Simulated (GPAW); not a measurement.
The O K edge of atom 3 in LiMnO2 (C2/m), with 2 Mn at 1.92 Å, 2 Li at 2.09 Å, 1 Li at 2.26 Å and 1 Mn at 2.33 Å (distorted octahedral, site symmetry m), was computed in 2 ways: full core hole (charged cell) and no core hole. Program and functional: GPAW, LDA + U, Gaussian full width 0.9 eV up to 4 eV, rising linearly to 3.5 eV at 25 eV; cells of 8 and 32 atoms (the run without a hole in the smaller).

Each run is counted from its own lowest empty level or Fermi level and scaled to a mean of 1 over its first 20 eV.

```csv
E (eV),run 1,run 2
-2.0,0.00,0.00
-1.0,0.01,0.01
0.0,1.11,0.86
1.0,0.65,0.42
2.0,1.32,1.10
3.0,1.14,1.17
4.0,0.10,0.18
5.0,0.37,0.23
6.0,0.86,1.29
7.0,1.17,2.05
8.0,1.40,1.99
9.0,1.61,2.08
10.0,2.23,2.22
11.0,2.25,1.77
12.0,1.54,1.07
13.0,1.03,0.72
14.0,0.82,0.61
15.0,0.66,0.55
16.0,0.51,0.48
17.0,0.51,0.46
18.0,0.52,0.48
19.0,0.43,0.45
20.0,0.35,0.39
21.0,0.36,0.39
22.0,0.41,0.47
23.0,0.44,0.58
24.0,0.46,0.66
25.0,0.48,0.71
26.0,0.55,0.81
27.0,0.71,1.00
28.0,0.90,1.23
29.0,1.05,1.35
30.0,1.09,1.33
31.0,1.03,1.20
32.0,0.91,1.03
```

Q: Which run is which?

Run 1: no core hole (area from −2 to 6 eV 5.0, main maxima 0.3 eV (1.33), 2.3 eV (1.41) and 10.5 eV (2.39)). Run 2: full core hole (charged cell) (area from −2 to 6 eV 4.4, main maxima 0.2 eV (0.94), 2.8 eV (1.24), 7.1 eV (2.05) and 9.9 eV (2.23)). With each curve scaled to its own mean, the area from −2 to 6 eV with the hole is 4.4 against 5.0, and the centre of weight from −1 to 20 eV moves by -0.2 eV (first and strongest maxima below 20 eV: 0.3 eV (1.33), 2.3 eV (1.41) and 10.5 eV (2.39) without the hole, 0.2 eV (0.94), 2.8 eV (1.24), 7.1 eV (2.05) and 9.9 eV (2.23) with it): the weight at the onset falls, probably as the absorber's own filled states drop away from the neighbours' empty ones and mix less with them.

What the underlying runs cost (GPAW, LDA+U, spin-polarised, LiMnO2, cutoff 500 eV), all on 4 MPI ranks of Intel Xeon 6975P-C (Granite Rapids), shared host:

| run | atoms | k-mesh | spectrum's k-mesh | empty bands | core hole | wall time |
| --- | --- | --- | --- | --- | --- | --- |
| SCF | 8 | 4×8×8 | – | – | – | 1.8 min |
| core-level spectrum | 8 | 4×8×8 | 3×6×6 | 57 | – | 2.9 min |
| core-level spectrum | 32 | 2×2×2 | 3×3×2 | 217 | FCH | 12 min |

[Banner, clock and machine lines of the logs are left out without a mark of their own.]

[Logs are printed without paths, hosts, clocks, repeated set-up lines and the standing remarks that a program may print on its own settings, such as how far it seeks lower states.]

[Hosts, paths, dates, database ids (printed as entryN), source tags and the programs' standing remarks are cut or masked in the printed files.]

[Lists of maxima count a maximum above −3 eV only where it reaches 4 % of the highest in the window and stands out from its surroundings by 2 % of it (1.5 % where it reaches 55 %); shoulders and weaker maxima are passed over, and of the rest the first, up to two pre-edge ones and the few strongest are named.]
